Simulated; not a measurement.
# What a zero-field muon signal says of the site in InF3

Positive muons stop in InF3. The zero-field polarisation below is simulated for a site relaxed by PBE, from the dipoles of the nearest spin-1/2 nuclei alone.

Zero field, powder, muon with the nuclei of the cluster table alone, static positions. Muon polarisation, P(t) against time:

```csv
time (μs),"muon polarisation, P(t)"
0.0,1
0.5,0.457
1.0,-0.0579
1.5,0.229
2.0,0.246
2.5,-0.109
3.0,0.0311
3.5,0.200
4.0,-0.0604
4.5,-0.0132
5.0,0.328
5.5,0.294
6.0,0.195
6.5,0.252
7.0,0.108
7.5,0.208
8.0,0.732
8.5,0.620
9.0,-0.0423
9.5,-0.00663
10.0,0.280
10.5,-0.104
11.0,-0.246
11.5,0.242
12.0,0.211
12.5,-0.112
13.0,0.338
13.5,0.791
14.0,0.417
14.5,0.0896
15.0,0.192
```

**Question.** Which nuclei are coupled to the muon, and how far away are they?

The cluster is ¹⁹F at 1.00 Å and ¹⁹F at 1.54 Å. The muon's nearest atoms: F 1.00 Å, F 1.54 Å, F 2.64 Å, F 2.67 Å. Other geometries may fit nearly as well.

The run (relaxation of atoms, PBE, In4HF12, 17 atoms, charge +1, k-mesh 2×2×2, cutoff 420 eV) took 32 s on 4 threads of Arm Neoverse V1, shared host.

[Logs are printed without paths, hosts, clocks, repeated set-up lines and the standing remarks that a program may print on its own settings, such as how far it seeks lower states.]

[Hosts, paths, dates, database ids (printed as entryN), source tags and the programs' standing remarks are cut or masked in the printed files.]
